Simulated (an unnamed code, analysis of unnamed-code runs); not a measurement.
# Pb_Na in NaF (Fm-3m), charge +2, part 2 of 2

One charge state (+2) of a substitutional impurity in NaF (Fm-3m), run in a cell of 64 host atoms with 1 Na taken out and 1 Pb put in.

unnamed code; plane-wave PAW DFT, PBEsol; relaxation and single points of a defect supercell at fixed charge in a uniform background.

So far: The starting structure; Relaxing the atoms, PBEsol.

**3. Single point on the relaxed structure**

Level of this step: plane-wave PAW DFT, PBEsol; single point of a charged defect supercell on the structure relaxed with PBEsol (unnamed code).

This run also reports how far each state near the gap is spread, and the spin density at the nuclei.

Input file qp2_M1.point/input.yaml:

```yaml
crystal:
  checkpoint: "../qp2_M1.relax_smeared.run"
  host: checkpoint
total_charge: 2
basis:
  ecutwfc: 420
  xc_grid: 2
hamiltonian:
  xc: pbesol
kpoints:
  mp_grid: { grid: [1, 1, 1] }
magnetization:
  spin_polarized: true
  initial_magnetization: 1
  spin_locking: { lock_magnetization: hard }
scf:
  occupations: { method: fermi_dirac, width: 0.01 }
  max_iter: 100
output:
  forces: true
  eigenvalues: true
  charged_corrections:
    epsilon: 1.89
    static_epsilon: 5.31
    defect_position: [0.5, 0.5, 0.5]
  eigenstates: { localisation: true }
  populations: true
  efg: {}
  band_densities: [{ bands: [v1, v1] }, { bands: [c1, c1] }]
  write_density: true
  write_potential: true
  volumetric_format: npy
  elf: true
checkpoint:
  read: "../qp2_M1.relax_smeared.run"
  write: "../qp2_M1.point.run"
  compress: false
  write_wavefunctions: false
  write_every: 100000
```

The run is started by

```
dft run input.yaml --threads 4 --pin off --max-ram 14131MiB --backend cpu --events-out ev --progress --plain --runs-dir out
```

Numbers of over 12 decimals in the logs are rounded to 6 here.

The log of the run:

```text
[...]
crystal.checkpoint: the structure is that of <dir>, a `relax` run, at its step 7: its result, under pbesol at a charge of 2 e; 64 atoms read, 0 with a starting moment; crystal.structure_sha256 for this input is
Pb: output.efg is read without spin–orbit coupling, which moves field gradients at and beside such atoms by some per cent and up to a factor of two; PAW files take it under magnetization.noncollinear and magnetization.spin_orbit
[...]
Crystal: 64 atoms, lattice volume = 794.023 Å³
Basis set: ecut = 420 eV, 15515 PW (Γ), exchange–correlation on 128×128×128 points (8 copies of the dense FFT grid, shifted against one another)
Bands: 322, of which v1, the nominal top of the filled ones, is band 258 counted from 1 (257 counted from 0)
Symmetry: 1 space group operations
[...]
k-points: 1
[...]
Starting moments: Σ|m| = 1 μB on 64 of 64 sites; this step starts from the density that it was given
[...]
SCF iter   1: F=—  HF=-83209.656036 eV  |F-HF|=—  |Δ(HF+E_count)|=         —  Δρ=7.26e-7 (↑7.26e-7 ↓7.19e-7)  dr2=9.54e-9  dr2_m=2.87e-10  M=1.000 μB ∫|m|=1.132 μB  β_m=0.30  ethr=5.88e-12  ⟨swp⟩=4.0  Hψ=1578  notcnv=0
[...]
SCF iter   2: F=-83209.656036 eV  HF=-83209.656036 eV  |F-HF|=1.07e-8  |Δ(HF+E_count)|=   7.47e-9  Δρ=5.42e-7 (↑5.42e-7 ↓5.34e-7)  dr2=5.85e-9  dr2_m=1.62e-10  M=1.000 μB ∫|m|=1.132 μB  ethr=1.85e-12  ⟨swp⟩=6.0  Hψ=2460  notcnv=0
SCF 1 converged in 2 iterations: F = -83209.656036 eV  dr2 = 5.85e-9
[...]
SCF converged after 2 iterations
Magnetization: 1.0000 μB (258.0000 up, 257.0000 down)
Absolute magnetization: 1.0602 μB (∫|ρ↑−ρ↓|, with the PAW one-centre terms)
[...]
Per-site moments (μB) at R_I (Å): [(2.4330448767724105e-5, 0.961438), (2.5878138040591112e-5, 0.947872), (2.591311901074757e-5, 0.947964), [... 61 left out ...]
Free energy (F): -83209.656036 eV
[...]
Internal energy: -83209.656036 eV  (E = F + TS)
E sigma→0 (E₀):  -83209.656036 eV
Fermi energy:    2.670189 (↑ 5.166585, ↓ 2.168567) eV
[...]
--- Forces (eV/Å), atoms counted from 1 ---
  atom   1  Na    -0.00065752     0.00086587     0.00133181
  atom   2  Na    -0.00029060     0.00009650    -0.00008006
  [... 9 atoms left out ...]
  atom  12  Na     0.00015226    -0.00059195     0.00030114
  [... 6 atoms left out ...]
  atom  19  Na     0.00079833     0.00082435    -0.00163745
  [... 8 atoms left out ...]
  atom  28  Na    -0.00007339     0.00150341     0.00079282
  [... 2 atoms left out ...]
  atom  31  F     -0.00501153    -0.00000366     0.00083408
  [... 14 atoms left out ...]
  atom  46  F     -0.00050545    -0.00666827    -0.00184426
  [... 6 atoms left out ...]
  atom  53  F     -0.00150435    -0.00000788    -0.00620298
  [... 3 atoms left out ...]
  atom  57  Pb    -0.00005603    -0.00000417     0.00152743
  [... 3 atoms left out ...]
  atom  61  F      0.00039549    -0.00007030     0.00505309
  atom  62  F     -0.00051303     0.00463687    -0.00113060
  atom  63  F      0.00615701     0.00005954    -0.00000292
  [... 1 atom left out ...]
  max |Σ_I F_I| component: 3.31e-4 eV/Å
--- PAW observables at the nuclei: V_zz in 10²¹ V/m², potentials from the cell's mean, atoms counted from 1 ---
  [... 22 lines on atoms farther from the defect left out ...]
  atom  12  Na V_zz =    -0.492917   η = 0.7921   by run symmetry: allowed
            electrostatic potential = -977.022140 V   contact ρ = 5876.054950 e/Å³   contact ρ_s (e/Å³): all electrons +0.007080, valence +0.006790
  [... 12 lines on atoms farther from the defect left out ...]
  atom  19  Na V_zz =    -0.492522   η = 0.7931   by run symmetry: allowed
[...]
atom  28  Na V_zz =    -0.492443   η = 0.7987   by run symmetry: allowed
[...]
atom  31  F  V_zz =    +8.189715   η = 0.0003   by run symmetry: allowed
[...]
atom  46  F  V_zz =    +8.192712   η = 0.0005   by run symmetry: allowed
[...]
atom  53  F  V_zz =    +8.195868   η = 0.0004   by run symmetry: allowed
[...]
atom  57  Pb V_zz =    -0.013467   η = 0.4703   by run symmetry: allowed
[...]
atom  61  F  V_zz =    +8.192301   η = 0.0003   by run symmetry: allowed
[...]
atom  62  F  V_zz =    +8.190117   η = 0.0002   by run symmetry: allowed
[...]
atom  63  F  V_zz =    +8.191744   η = 0.0002   by run symmetry: allowed
[...]
--- Charged-cell corrections in eV (Makov–Payne, q = +2.000 e, ε = 1.890 of the electrons, 5.310 with the ions) ---
[...]
E_corr1          = +4.668893  (monopole, q²α_M/2εL)
  F Makov-Payne    = n/a  (the rows are of the electrons' constant alone; dft place-levels tells what screens the charge)
[...]
--- Band table (eV) ---
[...]
--- Löwdin populations: 64 sites ---
  site symbol       q [e]    m [muB]
     0     Na      8.2070     0.0003
     1     Na      8.2076     0.0001
  [... 9 atoms left out ...]
    11     Na      8.2075     0.0026
  [... 6 atoms left out ...]
    18     Na      8.2075     0.0026
  [... 8 atoms left out ...]
    27     Na      8.2075     0.0026
  [... 2 atoms left out ...]
    30      F      7.5705     0.0975
  [... 14 atoms left out ...]
    45      F      7.5704     0.0974
  [... 6 atoms left out ...]
    52      F      7.5704     0.0975
  [... 3 atoms left out ...]
    56     Pb     12.5804     0.3485
  [... 3 atoms left out ...]
    60      F      7.5705     0.0974
    61      F      7.5705     0.0975
    62      F      7.5704     0.0974
  [... 1 atom left out ...]
  spilling = 0.002912 (of n_electrons = 515.000000)
--- Band densities, each state counted as filled ---
  window                                       electrons  max residual (eV)  cut levels
  bands: [v1, v1]                    1.000000 + 1.000000             1.0e-5           0
  bands: [c1, c1]                    1.000000 + 1.000000             1.6e-5           0
```

It took 16 s on 4 threads of Arm Neoverse V1, shared host; peak memory 1.5 GiB; 60 s of CPU time.

From eigenstates.tsv, first k-point; energies on the run's zero. The participation number counts the atoms that a state is spread over, of 64; bands count from 0.

| spin | band | energy (eV) | occupation | participation | largest share on | share |
| --- | --- | --- | --- | --- | --- | --- |
| down | 251 | 1.325 | 1.00 | 9.2 | F5 | 0.18 |
| down | 252 | 1.325 | 1.00 | 9.2 | F5 | 0.18 |
| down | 253 | 1.326 | 1.00 | 7.2 | F6 | 0.19 |
| down | 254 | 1.468 | 1.00 | 15.9 | F5 | 0.13 |
| down | 255 | 1.468 | 1.00 | 17.1 | F39 | 0.11 |
| down | 256 | 1.468 | 1.00 | 17.1 | F6 | 0.11 |
| down | 257 | 2.858 | 0.00 | 6.5 | Pb57 | 0.29 |
| down | 258 | 7.867 | 0.00 | 62.6 | Na1 | 0.02 |
| down | 259 | 8.662 | 0.00 | 9.1 | Pb57 | 0.26 |
| down | 260 | 8.663 | 0.00 | 9.0 | Pb57 | 0.26 |
| down | 261 | 8.663 | 0.00 | 8.6 | Pb57 | 0.26 |
| up | 252 | 1.325 | 1.00 | 9.2 | F5 | 0.18 |
| up | 253 | 1.326 | 1.00 | 7.1 | F6 | 0.19 |
| up | 254 | 1.466 | 1.00 | 15.8 | F5 | 0.13 |
| up | 255 | 1.466 | 1.00 | 17.0 | F39 | 0.11 |
| up | 256 | 1.467 | 1.00 | 17.0 | F6 | 0.11 |
| up | 257 | 2.482 | 1.00 | 6.5 | Pb57 | 0.29 |
| up | 258 | 7.851 | 0.00 | 62.7 | Na1 | 0.02 |
| up | 259 | 8.471 | 0.00 | 8.2 | Pb57 | 0.28 |
| up | 260 | 8.471 | 0.00 | 8.2 | Pb57 | 0.28 |
| up | 261 | 8.471 | 0.00 | 7.8 | Pb57 | 0.28 |
| up | 262 | 10.000 | 0.00 | 39.9 | Na49 | 0.07 |

Under PBEsol at the zone centre alone, the highest filled state is spin up, spread over 7 of 64 atoms, and the lowest empty one, 0.38 eV above it, is spin down, spread over 7 of 64 atoms.

Löwdin populations of the atoms near the centre, and their excess over far atoms of the same element, which can also hold differences between inequivalent host sites (the log counts sites from 0):

| atom | distance from the centre (Å) | electrons | excess |
| --- | --- | --- | --- |
| Pb57 | 0.01 | 12.580 | - |
| F31 | 2.23 | 7.570 | -0.163 |
| F53 | 2.24 | 7.570 | -0.164 |
| F46 | 2.24 | 7.570 | -0.163 |
| F62 | 2.24 | 7.570 | -0.163 |
| F61 | 2.24 | 7.570 | -0.163 |
| F63 | 2.25 | 7.570 | -0.163 |
| Na19 | 3.41 | 8.207 | 0.000 |

The largest moments in the atoms' spheres: Pb57 0.16, F53 0.10, F62 0.10, F31 0.10, F61 0.10, F63 0.10 μB.

Isotropic hyperfine couplings from the contact spin densities (Fermi contact term with core polarisation, no dipolar part), the largest:

| atom | isotope | distance from the centre (Å) | contact spin density (e/Å³) | A (MHz) |
| --- | --- | --- | --- | --- |
| Pb57 | 207Pb | 0.01 | 253 | 35578.1 |
| F53 | 19F | 2.24 | 0.525 | 327.5 |
| F62 | 19F | 2.24 | 0.525 | 327.4 |
| F31 | 19F | 2.23 | 0.525 | 327.4 |
| F46 | 19F | 2.24 | 0.525 | 327.2 |
| F61 | 19F | 2.24 | 0.525 | 327.2 |
| F63 | 19F | 2.25 | 0.525 | 327.2 |
| Na41 | 23Na | 4.63 | 0.0671 | 11.8 |
| Na49 | 23Na | 4.63 | 0.0671 | 11.8 |
| Na25 | 23Na | 4.62 | 0.0671 | 11.8 |

Spin density in the ac plane at fractional y = 0.500, through the centre, with atoms of Na and F and Pb within 0.45 Å of it.

Ten even steps from '0' (-0.16 e/Å³) to '9' (0.33 e/Å³), each cell a mean:
```
33333333333333333333333333
33333333333333333333333333
33333333333333333333333333
33333333333333333333333333
33333333333345333333333333
33333333333346333333333333
33333333333369433333333333
33333333333345333333333333
33333333333333333333333333
33333333333444433333333333
33333334333433443343333333
33333569633410243387643333
33333446433421343365533333
33333333333444443333333333
33333333333333333333333333
33333333333333333333333333
33333333333368433333333333
33333333333358433333333333
33333333333356433333333333
33333333333334333333333333
33333333333333333333333333
33333333333333333333333333
33333333333333333333333333
33333333333333333333333333
```
Columns run along a (9.3 Å), rows up along c (9.3 Å). Atoms in or near the plane, at fractional coordinates: Na at (0.00, 0.00), Na at (0.24, 0.24), F at (0.00, 0.25), F at (0.25, 0.00), Na at (0.00, 0.50), Na at (0.24, 0.76), F at (0.00, 0.75), F at (0.26, 0.50), Na at (0.50, 0.00), Na at (0.76, 0.24), F at (0.50, 0.26), F at (0.75, 0.00), Pb at (0.50, 0.50), Na at (0.76, 0.76) and more.

ELF of down spins in the ac plane at fractional y = 0.500, through the centre, with atoms of Na and F and Pb within 0.45 Å of it. It is the smooth field of the valence electrons, not physical close to the nuclei.

Values, 13 rows by 16 columns, each cell a mean:
```
0.48 0.19 0.32 0.75 0.75 0.60 0.10 0.45 0.49 0.19 0.38 0.75 0.75 0.56 0.07 0.46
0.23 0.10 0.05 0.19 0.23 0.12 0.04 0.14 0.17 0.07 0.07 0.20 0.23 0.09 0.05 0.20
0.75 0.55 0.15 0.50 0.50 0.17 0.33 0.73 0.74 0.55 0.08 0.46 0.47 0.32 0.30 0.76
0.71 0.63 0.14 0.50 0.50 0.15 0.43 0.74 0.68 0.65 0.10 0.45 0.49 0.30 0.37 0.76
0.41 0.25 0.03 0.11 0.15 0.06 0.14 0.36 0.40 0.23 0.05 0.12 0.15 0.04 0.14 0.38
0.40 0.14 0.19 0.69 0.75 0.46 0.21 0.24 0.21 0.25 0.29 0.71 0.75 0.40 0.04 0.36
0.44 0.32 0.29 0.75 0.66 0.59 0.26 0.11 0.04 0.25 0.40 0.70 0.72 0.54 0.12 0.54
0.26 0.07 0.12 0.52 0.62 0.34 0.16 0.25 0.24 0.21 0.20 0.57 0.59 0.26 0.02 0.20
0.63 0.41 0.04 0.19 0.19 0.04 0.22 0.52 0.56 0.36 0.05 0.13 0.23 0.07 0.23 0.60
0.68 0.64 0.18 0.49 0.50 0.20 0.45 0.76 0.68 0.69 0.11 0.51 0.43 0.36 0.38 0.75
0.71 0.44 0.10 0.42 0.42 0.11 0.23 0.60 0.64 0.40 0.05 0.34 0.44 0.22 0.23 0.68
0.18 0.05 0.11 0.34 0.40 0.26 0.03 0.13 0.17 0.04 0.15 0.38 0.38 0.20 0.03 0.14
0.47 0.27 0.37 0.76 0.70 0.66 0.14 0.51 0.48 0.26 0.43 0.75 0.72 0.62 0.11 0.52
```
Columns run along a (9.3 Å), rows up along c (9.3 Å). Atoms in or near the plane, at fractional coordinates: Na at (0.00, 0.00), Na at (0.24, 0.24), F at (0.00, 0.25), F at (0.25, 0.00), Na at (0.00, 0.50), Na at (0.24, 0.76), F at (0.00, 0.75), F at (0.26, 0.50), Na at (0.50, 0.00), Na at (0.76, 0.24), F at (0.50, 0.26), F at (0.75, 0.00), Pb at (0.50, 0.50), Na at (0.76, 0.76) and more.

Electrostatic potential energy in the ac plane at fractional y = 0.500, through the centre, with atoms of Na and F and Pb within 0.45 Å of it. With pseudopotentials it is smooth inside the atoms' cores, unlike the true potential.

Ten even steps from '_' (-56 eV) to '@' (8 eV), each cell a mean:
```
__==%%@@@@**----##@@@@##::__==%%@@@@++----%%@@@@##::
##%%@@@@@@@@%%%%@@@@@@@@####%%@@@@@@@@%%%%@@@@@@@@##
@@@@@@@@@@@@@@@@@@@@@@@@@@@@@@@@@@@@@@@@@@@@@@@@@@@@
@@@@@@@@@@%%%%%%@@@@@@@@@@@@@@@@@@@@@@%%%%@@@@@@@@@@
++##@@@@%%==..==%%@@@@@@**++##@@@@@@**::::**@@@@@@**
::==@@@@##..__..##@@@@##--::==@@@@%%++____==%%@@##--
--++@@@@%%==::==%%@@@@##--::==@@@@@@##--::**@@@@%%--
##@@@@@@@@%%%%%%@@@@@@@@##**%%@@@@@@@@%%%%@@@@@@@@%%
@@@@@@@@@@@@@@@@@@@@@@@@%%%%%%@@@@@@@@@@@@@@@@@@@@@@
%%@@@@@@@@@@@@@@@@@@%%##++==++%%@@@@@@@@@@@@@@@@@@%%
--**%%@@@@%%++++##@@##--------++%%@@**==**@@@@@@%%==
__--%%@@@@++::::++%%**::==++----%%##--::--##@@@@**__
__==%%@@@@**----**@@**----==--==%%%%==::==%%@@@@##::
**%%@@@@@@@@####@@@@%%++------**%%@@%%##%%@@@@@@@@##
@@@@@@@@@@@@@@@@@@@@@@%%######%%@@@@@@@@@@@@@@@@@@@@
@@@@@@@@@@@@@@@@@@@@@@@@%%%%@@@@@@@@@@@@@@@@@@@@@@@@
==##@@@@@@**++**%%@@@@%%==--**@@@@@@%%++++%%@@@@@@++
::==@@@@##::__::##@@@@**::::--@@@@%%++____++%%@@##--
--++@@@@##::__::##@@@@%%==--++@@@@@@++____++%%@@%%==
%%@@@@@@@@##++##%%@@@@@@@@%%@@@@@@@@%%**++%%@@@@@@%%
@@@@@@@@@@@@@@@@@@@@@@@@@@@@@@@@@@@@@@@@@@@@@@@@@@@@
%%@@@@@@@@@@@@@@@@@@@@@@%%%%@@@@@@@@@@@@@@@@@@@@@@@@
--**@@@@@@##++++%%@@@@%%++--**@@@@@@##==++@@@@@@%%++
__::%%@@@@==::::**@@@@**____::%%@@@@==::--##@@@@**__
```
Columns run along a (9.3 Å; values clipped at the 3rd and 97th percentile), rows up along c (9.3 Å). Atoms in or near the plane, at fractional coordinates: Na at (0.00, 0.00), Na at (0.24, 0.24), F at (0.00, 0.25), F at (0.25, 0.00), Na at (0.00, 0.50), Na at (0.24, 0.76), F at (0.00, 0.75), F at (0.26, 0.50), Na at (0.50, 0.00), Na at (0.76, 0.24), F at (0.50, 0.26), F at (0.75, 0.00), Pb at (0.50, 0.50), Na at (0.76, 0.76) and more.

From the caveats of place-levels on the PBEsol run of this state at the zone centre alone, each cut to its opening words:

- charge +2 (1 μB): it parts from the run at its places by a charge that spreads by about 2.3 Å along one vector (1.6 Å or more is wide), by its potential at epsilon 1.89, taken [...]
- charge +2 (1 μB): its only k-point is the zone centre, where a defect's energies can be off by tenths of an eV or more
- charge +2 (1 μB): flagged: stability check not made

**4. Summary of results**

| Quantity | Value |
| --- | --- |
| charge | +2 |
| total moment | 1.00 μB, locked in the input |
| energy gained in the first finished relaxation of this state as set up | 1.48 eV, from the randomly displaced start |
| largest displacement from the ideal sites | 0.14 Å |
| neighbours of Pb57 | F 2.24, F 2.24, F 2.24, F 2.24, F 2.24, F 2.24 Å |
| correction by place-levels, image charge and alignment (PBEsol) | 2.26 eV |
| move of Pb57 off its site | 0.00 Å |
| highest filled state at the first k-point | spin up, spread over 7 of 64 atoms |
| lowest empty state at the first k-point | 0.38 eV above it, spin down, spread over 7 of 64 atoms |
| largest moment in an atom's sphere | 0.16 μB on Pb57 |
| largest contact hyperfine coupling | 35578 MHz (207Pb, Pb57) |

What this shows: At charge +2 the cell relaxes by 1.48 eV from its start (a figure that depends in part on that start) in its first finished relaxation; after the last one (PBEsol) atoms stand up to 0.14 Å from the ideal sites; at the first k-point the highest filled state is spread over 7 of 64 atoms and the lowest empty one lies 0.38 eV above it. place-levels (PBEsol) holds charge +2 at 1 μB, and puts (+2/+1) at 0.15 eV above the valence top, with a gap of 6.19 eV. The energy fell by 1.480 eV from the randomly displaced start; against the sites as typed, Na50 ends farthest off, by 0.14 Å, once the mean shift is taken out. Against a neutral run at the same places, place-levels reads the difference in charge as wide (2.32 Å where it is widest against the cell, wide from 1.60 Å); the carrier so read can be that of either run. Limits: sampling at the zone centre alone can move energies of charged and open-shell states by tenths of an eV or more in cells of this size; PBEsol makes the gap too small and tends to spread out bound carriers; spin–orbit coupling, which can matter with heavy atoms, is left out.

[Logs are printed without paths, hosts, clocks, repeated set-up lines and the standing remarks that a program may print on its own settings, such as how far it seeks lower states.]

[Hosts, paths, dates, database ids (printed as entryN), source tags and the programs' standing remarks are cut or masked in the printed files.]

[A defect's name tells the site on which it was built; relaxed atoms can leave that site.]

[For some hosts the program warned that the k-mesh of the response run may be too coarse for force constants and the static dielectric constant; such warnings are not shown here.]
